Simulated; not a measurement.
# SiO2 (P3_121): F_O, q = 0, part 2 of 3

One charge state (0) of a substitutional impurity in SiO2 (P3_121), run in a cell of 72 host atoms with 1 O taken out and 1 F put in.

Plane-wave PAW DFT, r2SCAN, HSE06 and PBE0 form with 0.4 exact exchange; relaxation and single points of a defect supercell.

So far. Step 2 (Geometry, r2SCAN): Among the bonds that opened: Si30–F14 1.62 to 2.58 Å.

**3. Relaxation, HSE06**

Level of this step: plane-wave PAW DFT, HSE06; relaxation of all atoms of a supercell; PAW set soft_1.

A change of functional changes the forces, most of all where a carrier localises, so the structure is relaxed again under HSE06.

The sampling is now the zone centre alone.

Contents of q0_M1.hrelax/input.yaml:

```yaml
crystal:
  checkpoint: "../q0_M1.relax.run"
  host: checkpoint
basis:
  ecutwfc: 420
  xc_grid: 2
hamiltonian:
  xc: hse06
  pseudopotentials: { kind: paw, paw: { folder: soft_1 } }
kpoints:
  mp_grid: { grid: [1, 1, 1] }
magnetization:
  spin_polarized: true
  initial_magnetization: 1
  spin_locking: { lock_magnetization: hard }
scf:
  occupations: { method: fixed }
  max_iter: 100
output:
  forces: true
  charged_corrections:
    epsilon: [2.49, 2.49, 2.52]
    static_epsilon: [4.64, 4.64, 4.86]
    defect_position: [0.293394, 0.427912, 0.558959]
relax:
  f_tol: 0.03
  max_steps: 40
  escape_saddle: false
checkpoint:
  write: "../q0_M1.hrelax.run"
  compress: false
  write_wavefunctions: true
  write_every: 100000
```

Command:

```console
dft run input.yaml --threads 8 --pin off --max-ram 18841MiB --backend cpu --events-out ev --progress --plain --runs-dir out
```

Numbers of over 12 decimals in the logs are rounded to 6 here.

Log:

```text
[...]
crystal.checkpoint: the structure is that of <dir>, a `relax` run, at its step 13: its result, under r2scan at a charge of 0 e; 72 atoms read, 0 with a starting moment; this deck's functional is hse06; no density is read with it (checkpoint.read); [...]
exact exchange: scf.exx.singularity resolves to wigner_seitz, which cuts the screened interaction at the faces of the exchange supercell's Wigner-Seitz cell, so that each pair interacts once, at the shortest of its separations (the periodic images that this [...]
[...]
davidson cushion auto → on  (no smearing: the cushion is to keep the highest requested band from converging to the state above it; pin scf.eigensolver.cushion to override)
Crystal: 72 atoms, lattice volume = 908.797 Å³
Basis set: ecut = 420 eV, 17845 PW (Γ), exchange–correlation on 144×144×150 points (8 copies of the dense FFT grid, shifted against one another)
Bands: 265, of which v1, the nominal top of the filled ones, is band 193 counted from 1 (192 counted from 0)
Symmetry: 1 space group operations
[...]
k-points: 1
[...]
Starting moments: Σ|m| = 1 μB on 72 of 72 sites
[...]
SCF iter  12: F=-42815.199081 eV  HF=-42815.199081 eV  |F-HF|=3.45e-8  |Δ(HF+E_count)|=   1.21e-7  Δρ=2.00e-6 (↑2.00e-6 ↓1.63e-6)  dr2=6.12e-8  dr2_m=1.15e-8  M=1.000 μB ∫|m|=1.036 μB  ethr=4.99e-11  ⟨swp⟩=5.0  Hψ=1781  notcnv=0
SCF 1 converged in 12 iterations: F = -42815.199081 eV  dr2 = 6.12e-8
[...]
Starting moments: Σ|m| = 1 μB on 72 of 72 sites; this step starts from the density that it was given
[...]
Exchange kernel: α = 0.2500, screened, ω = 0.2079 Å⁻¹, Wigner–Seitz truncation, v(0) = 892.1128 eV·Å³, q-mesh 1×1×1, nearest image of the exchange supercell L = 9.84 Å, pair-density grid 45×45×54, without the augmentation charges, whose exchange is taken in [...]
Frozen-core exchange: fock
[...]
SCF iter   6: F=-42823.592328 eV  HF=-42823.592336 eV  |F-HF|=8.42e-6  |Δ(HF+E_count)|=   2.05e-4  Δρ=2.82e-5 (↑2.82e-5 ↓2.69e-5)  dr2=1.37e-5  dr2_m=1.90e-7  M=1.000 μB ∫|m|=1.050 μB  ethr=1.58e-7  ⟨swp⟩=4.0  Hψ=1496  notcnv=0
SCF 2 stopped early in 6 iterations: F = -42823.592328 eV  dr2 = 1.37e-5
  Residual-converged pass: ⟨swp⟩=4.0  Hψ=1609  notcnv=0  max |occ|·‖R‖ = 4.9e-6 eV (tolerance 6.7e-6 eV)  dr2=1.37e-5  dr2_m=1.93e-7  dr2_onsite=1.22e-6  max |Δocc| = 0.0e0
hybrid outer 1: dexx = +1.369e-1 eV, tail = 1.63e-4 eV
SCF iter   1: F=—  HF=-42823.591496 eV  |F-HF|=—  |Δ(HF+E_count)|=         —  Δρ=1.30e-5 (↑1.30e-5 ↓1.30e-5)  dr2=1.39e-6  dr2_m=4.02e-8  M=1.000 μB ∫|m|=1.050 μB  β_m=0.30  ethr=2.12e-7  ⟨swp⟩=5.0  Hψ=1365  notcnv=0
[...]
SCF iter   4: F=-42823.591499 eV  HF=-42823.591499 eV  |F-HF|=1.45e-8  |Δ(HF+E_count)|=   1.74e-7  Δρ=1.30e-6 (↑1.30e-6 ↓1.27e-6)  dr2=2.74e-8  dr2_m=1.15e-9  M=1.000 μB ∫|m|=1.050 μB  ethr=3.49e-11  ⟨swp⟩=11.0  Hψ=1770  notcnv=0  defer=7
SCF 3 converged in 4 iterations: F = -42823.591499 eV  dr2 = 2.74e-8
[...]
hybrid outer 2: dexx = +1.789e-6 eV, tail = 8.60e-8 eV, Δε = 1.77e-3 eV (about 4.46e-5 eV left of the loop's levels), ΔF = 4.01e-3 eV/Å (tail 3.96e-4)
this state was not tested for a lower state beside it, because the functional holds exact exchange (a hybrid, or Hartree-Fock), whose exchange loop this test does not read (fock_operator); [...]
relax step   1: F+E_penalty+E_count = -42823.59149908 eV  Δ(F+E_penalty+E_count) = +0.000e0 eV  max|allowed force component| = 1.433e-1 eV/Å  Δτ_max = 0.0000 Å  (22 SCF iters, accepted)
[...]
relax step   2: F+E_penalty+E_count = -42823.59936894 eV  Δ(F+E_penalty+E_count) = -7.870e-3 eV  max|allowed force component| = 8.202e-2 eV/Å  Δτ_max = 0.0107 Å  (10 SCF iters, dr2 threshold 1.28e-6 eV, accepted)
relax step   3: F+E_penalty+E_count = -42823.60661120 eV  Δ(F+E_penalty+E_count) = -7.242e-3 eV  max|allowed force component| = 2.334e-1 eV/Å  Δτ_max = 0.0134 Å  (11 SCF iters, accepted)
relax step   4: F+E_penalty+E_count = -42823.60748400 eV  Δ(F+E_penalty+E_count) = -8.728e-4 eV  max|allowed force component| = 2.161e-1 eV/Å  Δτ_max = 0.0130 Å  (9 SCF iters, dr2 threshold 1.78e-5 eV, accepted)
relax step   5: F+E_penalty+E_count = -42823.61503659 eV  Δ(F+E_penalty+E_count) = -7.553e-3 eV  max|allowed force component| = 5.935e-2 eV/Å  Δτ_max = 0.0301 Å  (9 SCF iters, dr2 threshold 4.00e-5 eV, accepted)
relax step   6: F+E_penalty+E_count = -42823.61503665 eV  Δ(F+E_penalty+E_count) = -6.135e-8 eV  max|allowed force component| = 5.929e-2 eV/Å  Δτ_max = 0.0000 Å  (4 SCF iters, accepted)
[...]
relax step   7: F+E_penalty+E_count = -42823.61560983 eV  Δ(F+E_penalty+E_count) = -5.732e-4 eV  max|allowed force component| = 2.141e-2 eV/Å  Δτ_max = 0.0084 Å  (10 SCF iters, accepted)
hybrid SCF converged: 2 outer / 10 inner (+0 warm-up), last move |dexx| = 1.42e-6 eV, tail = 1.59e-8 eV
Magnetization: 1.0000 μB (193.0000 up, 192.0000 down)
Absolute magnetization: 1.0525 μB (∫|ρ↑−ρ↓|, with the PAW one-centre terms)
[...]
Per-site moments (μB) at R_I (Å): [(-3.832370350693972e-6, 0.664052), (6.473128858406415e-6, 0.664383), (1.5601947518154993e-5, 0.661402), [... 69 left out ...]
Free energy (F): -42823.615610 eV
[...]
Internal energy: -42823.615610 eV  (E = F + TS)
E sigma→0 (E₀):  -42823.615610 eV
Fermi energy:    4.850621 (↑ 4.850621, ↓ 1.154070) eV
[...]
--- Forces (eV/Å), atoms counted from 1 ---
  atom   1  Si    -0.00038116     0.00141758    -0.00472614
  atom   2  Si     0.00159331    -0.00008763     0.00145723
  [... 1 atom left out ...]
  atom   4  O      0.00534766    -0.00140929     0.00457511
  [... 4 atoms left out ...]
  atom   9  O     -0.00119506    -0.00581265    -0.00257326
  atom  10  Si    -0.01296982     0.00612229     0.01502093
  [... 3 atoms left out ...]
  atom  14  F     -0.01011076    -0.00365897     0.00105369
  atom  15  O     -0.00179880     0.00324372    -0.00626529
  atom  16  O      0.00137644    -0.00381493    -0.00385188
  [... 13 atoms left out ...]
  atom  30  Si     0.00799895     0.02141359     0.01032672
  [... 3 atoms left out ...]
  atom  34  O     -0.00013759    -0.00591662    -0.00206420
  atom  35  O      0.00105992    -0.00705794    -0.00000856
  [... 9 atoms left out ...]
  atom  45  O      0.00356378     0.00037007    -0.00230596
  [... 27 atoms left out ...]
  max |Σ_I F_I| component: 8.03e-4 eV/Å
--- Band table (eV) ---
[...]
guard bands above this table: 25 of the run's 265 bands. The solve was not asked for them (output.publish_guard_bands: true or output.eigenvalues: true publishes all)
--- Relaxed structure (7 steps of the walk, 7 accepted, 0 SCFs on fresh bases) ---
  F+E_penalty+E_count = -42823.61560983 eV   max|allowed force component| = 2.141e-2 eV/Å
  atoms:
    - { symbol: Si, position: [0.267260, 0.270771, -0.000125] }
    - { symbol: Si, position: [0.006918, 0.237403, 0.333949] }
    [... 1 atom left out ...]
    - { symbol: O, position: [0.145692, 0.212145, 0.388731] }
    [... 4 atoms left out ...]
    - { symbol: O, position: [0.426354, 0.245376, 0.438894] }
    - { symbol: Si, position: [0.281483, 0.258158, 0.489359] }
    [... 3 atoms left out ...]
    - { symbol: F, position: [0.364985, 0.440858, 0.517186] }
    - { symbol: O, position: [0.049320, 0.384345, 0.755821] }
    - { symbol: O, position: [0.214025, 0.148424, 0.610070] }
    [... 13 atoms left out ...]
    - { symbol: Si, position: [0.207588, 0.496321, 0.678166] }
    [... 3 atoms left out ...]
    - { symbol: O, position: [0.191994, 0.637747, 0.614390] }
    - { symbol: O, position: [0.357545, 0.573286, 0.772074] }
    [... 9 atoms left out ...]
    - { symbol: O, position: [0.938555, 0.291797, 0.447567] }
    [... 27 atoms left out ...]
```

The job ended after 11 min (8 threads of Arm Neoverse V1, shared host; peak memory 2.7 GiB; 82 min of CPU time).

Relaxation path:

```
step  energy less that of the first step (eV)  largest force component (eV/Å)
   1                                   0.0000                          0.1433
   2                                  -0.0079                          0.0820
   3                                  -0.0151                          0.2334
   4                                  -0.0160                          0.2161
   5                                  -0.0235                          0.0593
   6                                  -0.0235                          0.0593
   7                                  -0.0241                          0.0214
```

The atoms that moved most (Å):

```
atom      dx      dy      dz  length
 O34   0.024  -0.018  -0.019   0.035
 O35   0.021   0.010  -0.024   0.033
 O42  -0.001   0.022   0.022   0.032
 O15   0.012   0.021   0.020   0.031
  O8   0.013   0.019  -0.019   0.030
 O24   0.010   0.018   0.018   0.027
 O53   0.008   0.020  -0.015   0.026
 O62   0.011   0.015  -0.018   0.026
```

The largest force component ends at 0.0214 eV/Å, within the tolerance of 0.03 eV/Å. The energy fell by 0.02 eV.

Neighbours of F14 at the end:

```
atom  distance (Å)
Si10         1.588
  O9         2.439
Si30         2.566
  O4         2.608
 O16         2.688
 O58         2.957
 O26         2.971
 O70         3.040
 O35         3.070
```

**4. Single point**

This run also reports how far each state near the gap is spread, and the spin density at the nuclei.

Contents of q0_M1.hyb/input.yaml:

```yaml
crystal:
  checkpoint: "../q0_M1.hrelax.run"
  host: checkpoint
basis:
  ecutwfc: 420
  xc_grid: 2
hamiltonian:
  xc: hse06
  pseudopotentials: { kind: paw, paw: { folder: soft_1 } }
kpoints:
  mp_grid: { grid: [1, 1, 1] }
magnetization:
  spin_polarized: true
  initial_magnetization: 1
  spin_locking: { lock_magnetization: hard }
scf:
  occupations: { method: fixed }
  max_iter: 100
output:
  forces: true
  charged_corrections:
    epsilon: [2.49, 2.49, 2.52]
    static_epsilon: [4.64, 4.64, 4.86]
    defect_position: [0.293394, 0.427912, 0.558959]
  eigenvalues: true
  eigenstates: { localisation: true }
  populations: true
  efg: {}
  write_density: true
  write_potential: true
  volumetric_format: npy
checkpoint:
  read: "../q0_M1.hrelax.run"
  write: "../q0_M1.hyb.run"
  compress: false
  write_wavefunctions: false
  write_every: 100000
```

Log:

```text
[...]
Crystal: 72 atoms, lattice volume = 908.797 Å³
Basis set: ecut = 420 eV, 17845 PW (Γ), exchange–correlation on 144×144×150 points (8 copies of the dense FFT grid, shifted against one another)
Bands: 265, of which v1, the nominal top of the filled ones, is band 193 counted from 1 (192 counted from 0)
Symmetry: 1 space group operations
[...]
k-points: 1
[...]
Stability of the state it starts from, as read at its close in the collinear treatment: not read, because the functional holds exact exchange (a hybrid, or Hartree-Fock), whose exchange loop this test does not read (fock_operator); its run was given moments
[...]
Frozen-core exchange: fock
[...]
atom  35  O  V_zz =    +9.495064   η = 0.1349   by run symmetry: allowed
[...]
atom  45  O  V_zz =    +9.129234   η = 0.2384   by run symmetry: allowed
[...]
--- Band table (eV) ---
[...]
--- Löwdin populations: 72 sites ---
  site symbol       q [e]    m [muB]
     0     Si      2.2029     0.0003
     1     Si      2.2004     0.0004
  [... 1 atom left out ...]
     3      O      6.7845     0.0028
  [... 4 atoms left out ...]
     8      O      6.7938     0.0004
     9     Si      2.1557     0.0165
  [... 3 atoms left out ...]
    13      F      7.4503     0.0359
    14      O      6.7688     0.0760
    15      O      6.7795     0.0043
  [... 13 atoms left out ...]
    29     Si      2.6172     0.6953
  [... 3 atoms left out ...]
    33      O      6.7744     0.0507
    34      O      6.7784     0.0339
  [... 9 atoms left out ...]
    44      O      6.7862     0.0029
  [... 27 atoms left out ...]
  spilling = 0.013816 (of n_electrons = 385.000000)
[key lines of the parts left out:]
Magnetization: 1.0000 μB (193.0000 up, 192.0000 down)
Free energy (F): -42823.615610 eV
Fermi energy:    4.850625 (↑ 4.850625, ↓ 1.154068) eV
```

It took 89 s on 8 threads; peak memory 2.5 GiB.

In the SCF lines HF is the Harris–Foulkes energy and dr2 the Hartree energy of the density residual, in eV; the loop may stop once dr2 is under the threshold and the program's other checks hold. Hψ counts applications of the Hamiltonian.

States next to the filling edge at the first k-point, on the run's own zero (eigenstates.tsv). The participation number counts the atoms that a state is spread over, of 72; bands count from 0.

```
spin  band  energy (eV)  occupation  participation  largest share on  share
down   186        0.940        1.00           35.1               O35   0.05
down   187        0.984        1.00           36.7               O58   0.05
down   188        1.016        1.00           31.9               O67   0.07
down   189        1.054        1.00           31.4               O58   0.07
down   190        1.062        1.00           30.6               O26   0.06
down   191        1.154        1.00           37.4                O8   0.06
down   192        7.989        0.00            5.6              Si30   0.39
down   193        9.311        0.00           39.6              Si30   0.11
down   194       10.868        0.00           58.4                O4   0.04
down   195       11.069        0.00           52.4               O70   0.04
down   196       11.231        0.00           57.9               O16   0.04
  up   187        0.979        1.00           33.3                O8   0.07
  up   188        1.012        1.00           30.1               O67   0.07
  up   189        1.049        1.00           31.4               O58   0.07
  up   190        1.059        1.00           29.4               O70   0.06
  up   191        1.143        1.00           37.5                O8   0.06
  up   192        4.851        1.00            3.3              Si30   0.52
  up   193        9.090        0.00           66.9               O24   0.02
  up   194       10.786        0.00           48.7              Si30   0.06
  up   195       11.029        0.00           52.5               O16   0.05
  up   196       11.109        0.00           43.0              Si30   0.07
  up   197       11.323        0.00           52.4               O16   0.04
```

Under HSE06 at the zone centre alone, the highest filled state is spin up, spread over 3 of 72 atoms, and the lowest empty one, 3.14 eV above it, is spin down, spread over 6 of 72 atoms.

Valence electrons by atom (Löwdin), nearest atoms first, with the excess over far atoms of the same element, which can also hold differences between inequivalent host sites (the log counts sites from 0):

```
atom  distance from the centre (Å)  electrons  excess
 F14                          0.79      7.450       -
Si10                          1.78      2.156  -0.048
Si30                          1.84      2.617   0.414
 O16                          2.52      6.779  -0.008
 O35                          2.62      6.778  -0.009
  O4                          2.63      6.785  -0.003
 O34                          2.77      6.774  -0.013
  O9                          3.00      6.794   0.006
```

The largest moments in the atoms' spheres: Si30 0.10, O15 0.07, F14 0.05, O34 0.05, O35 0.04, O16 0.01 μB.

Contact couplings A = (2/3) μ0 ge μB gN μN ρs / (2S h), for each element's most abundant magnetic isotope:

```
atom  isotope  distance from the centre (Å)  contact spin density (e/Å³)  A (MHz)
Si30     29Si                          1.84                         9.67  -1273.2
 F14      19F                          0.79                         1.15    714.9
 O35      17O                          2.62                         1.01    -90.8
 O15      17O                          3.08                        0.875    -78.6
 O34      17O                          2.77                        0.731    -65.6
Si65     29Si                          3.97                        0.193    -25.5
 O16      17O                          2.52                        0.197    -17.7
 O45      17O                          3.28                       0.0962     -8.6
 O32      17O                          4.87                       0.0646     -5.8
 O54      17O                          5.43                       0.0497     -4.5
```

Spin density in the bc plane at fractional x = 0.293, through the centre, with atoms of Si and O within 0.45 Å of it.

Ten even steps from '0' (0.00 e/Å³) to '9' (0.15 e/Å³), each cell a mean:
```
0000000000000000000000000000
0000000000000000000000000000
0000000000000000000000000000
0000000000000000000000000000
0000000000000000000000000000
0000000000000001000000000000
0000000000011100000000000000
0000000000125641000000000000
0000000000136995100000000000
0000000000012564100000000000
0000000000000121000000000000
0000000000010000000000000000
0000000000000000000000000000
0000000000000000000000000000
0000000000000000000000000000
0000000000000000000000000000
0000000000000000000000000000
0000000000000000000000000000
0000000000000000000000000000
0000000000000000000000000000
0000000000000000000000000000
0000000000000000000000000000
0000000000000000000000000000
0000000000000000000000000000
```
Columns run along b (9.8 Å), rows up along c (10.8 Å). Atoms in or near the plane, at fractional coordinates: Si at (0.27, 0.00), O at (0.43, 0.06), Si at (0.26, 0.49), Si at (0.76, 0.99), O at (0.92, 0.05), Si at (0.77, 0.50), O at (0.93, 0.56).

Electrostatic potential energy in the bc plane at fractional x = 0.293, through the centre, with atoms of Si and O within 0.45 Å of it. With pseudopotentials it is smooth inside the atoms' cores, unlike the true potential.

Ten even steps from '_' (-32 eV) to '@' (10 eV), each cell a mean:
```
@@@@@@@@%%##::__..__++%%@@@@@@@@@@@@%%**::____..**%%%%@@
@@@@@@@@@@%%**==--++##@@@@@@@@@@@@@@@@%%**==--++##@@@@@@
@@@@@@@@@@@@@@%%%%%%@@@@@@@@@@@@@@@@@@@@%%%%%%%%@@@@@@@@
@@@@@@@@@@@@@@@@@@@@@@@@@@@@@@@@@@@@@@@@@@@@@@@@@@@@@@@@
##**##@@@@@@@@@@@@@@@@@@@@@@##++##@@@@@@@@@@@@@@@@@@@@@@
++--**%%@@@@@@@@@@@@@@@@@@%%==::==%%@@@@@@@@@@@@@@@@@@%%
--::==##%%@@@@@@@@@@@@@@%%##++--++%%@@@@@@@@@@@@@@@@%%**
____..**%%@@@@@@@@@@@@@@%%**--::==##%%@@@@@@@@@@@@@@##==
..__::**####%%@@@@@@@@@@@@##++++**%%%%@@@@@@@@@@@@%%**==
++**##%%##**####%%%%@@@@@@@@%%%%%%%%@@%%%%######**::__..
**%%@@@@%%**--::::**####%%@@@@@@@@@@@@##==....----______
@@@@@@@@%%--__--....++==**@@@@@@@@@@%%**......__==----++
@@@@@@@@##--__--....**##%%@@@@@@@@@@@@##--____..**%%@@@@
@@@@@@@@%%**--..::++%%@@@@@@@@@@@@@@@@%%##++++**%%@@@@@@
@@@@@@@@@@%%%%##%%%%@@@@@@@@@@@@@@@@@@@@@@%%%%@@@@@@@@@@
@@@@@@@@@@@@@@@@@@@@@@@@@@@@@@@@@@@@@@@@@@@@@@@@@@@@@@@@
@@@@@@@@@@@@@@@@@@@@@@@@@@@@%%**##@@@@@@@@@@@@@@@@@@@@@@
####%%@@@@@@@@@@@@@@@@@@@@%%++--++%%@@@@@@@@@@@@@@@@@@%%
----**%%@@@@@@@@@@@@@@@@%%**--::++##@@@@@@@@@@@@@@@@%%**
____::**%%@@@@@@@@@@@@@@##==____..**%%@@@@@@@@@@@@%%##--
____::**####%%@@@@@@@@%%**==..__::**%%%%@@@@@@@@@@%%##--
====**####**########**..__..++++##%%%%##%%####%%##==::--
**%%%%@@%%##==....----______**%%@@@@%%##++::::====______
%%@@@@@@%%**....::__----::++@@@@@@@@%%**......__--..__--
```
Columns run along b (9.8 Å; values clipped at the 3rd and 97th percentile), rows up along c (10.8 Å). Atoms in or near the plane, at fractional coordinates: Si at (0.27, 0.00), O at (0.43, 0.06), Si at (0.26, 0.49), Si at (0.76, 0.99), O at (0.92, 0.05), Si at (0.77, 0.50), O at (0.93, 0.56).

Valence density in the bc plane at fractional x = 0.293, through the centre, with atoms of Si and O within 0.45 Å of it. It is the smooth field of the valence electrons, not physical close to the nuclei.

Values in e/Å³, 13 rows by 16 columns, each cell a mean:
```
0.1 0.0 0.1 0.3 0.3 0.2 0.2 0.2 0.1 0.0 0.1 0.4 0.3 0.2 0.4 0.3
0.1 0.1 0.1 0.1 0.2 0.1 0.0 0.1 0.1 0.1 0.1 0.1 0.2 0.1 0.0 0.1
1.1 0.8 0.1 0.0 0.0 0.0 0.0 0.3 1.4 1.0 0.2 0.0 0.0 0.0 0.0 0.3
1.0 0.7 0.2 0.1 0.0 0.0 0.1 0.3 1.2 0.9 0.2 0.1 0.0 0.0 0.1 0.3
0.4 0.3 0.7 0.7 0.2 0.1 0.1 0.2 0.3 0.3 0.4 0.4 0.1 0.1 0.6 0.8
0.7 0.2 0.6 0.9 0.4 0.4 0.7 0.4 0.1 0.1 0.3 0.4 0.3 0.6 3.9 4.8
0.2 0.1 0.2 0.3 0.2 0.6 1.3 0.5 0.1 0.0 0.1 0.3 0.3 0.4 1.1 1.1
0.0 0.0 0.2 0.3 0.2 0.2 0.1 0.1 0.0 0.0 0.1 0.2 0.3 0.1 0.1 0.0
0.2 0.1 0.1 0.1 0.1 0.1 0.0 0.1 0.4 0.4 0.1 0.1 0.1 0.0 0.0 0.1
0.9 0.4 0.1 0.0 0.0 0.0 0.0 0.3 1.4 1.1 0.2 0.0 0.0 0.0 0.1 0.4
0.5 0.4 0.3 0.2 0.1 0.0 0.1 0.3 0.5 0.4 0.3 0.2 0.1 0.0 0.1 0.3
0.5 0.3 0.9 0.9 0.3 0.4 2.2 2.7 0.6 0.3 0.6 0.6 0.2 0.3 1.4 1.8
0.5 0.1 0.3 0.4 0.2 0.7 3.3 3.7 0.5 0.1 0.2 0.4 0.2 0.7 3.7 4.2
```
Columns run along b (9.8 Å), rows up along c (10.8 Å). Atoms in or near the plane, at fractional coordinates: Si at (0.27, 0.00), O at (0.43, 0.06), Si at (0.26, 0.49), Si at (0.76, 0.99), O at (0.92, 0.05), Si at (0.77, 0.50), O at (0.93, 0.56).

[end of part 2 of 3]

[Logs are printed without paths, hosts, clocks, repeated set-up lines and the standing remarks that a program may print on its own settings, such as how far it seeks lower states.]

[Hosts, paths, dates, database ids (printed as entryN), source tags and the programs' standing remarks are cut or masked in the printed files.]

[A defect's name tells the site on which it was built; relaxed atoms can leave that site.]

[For some hosts the program warned that the k-mesh of the response run may be too coarse for force constants and the static dielectric constant; such warnings are not shown here.]
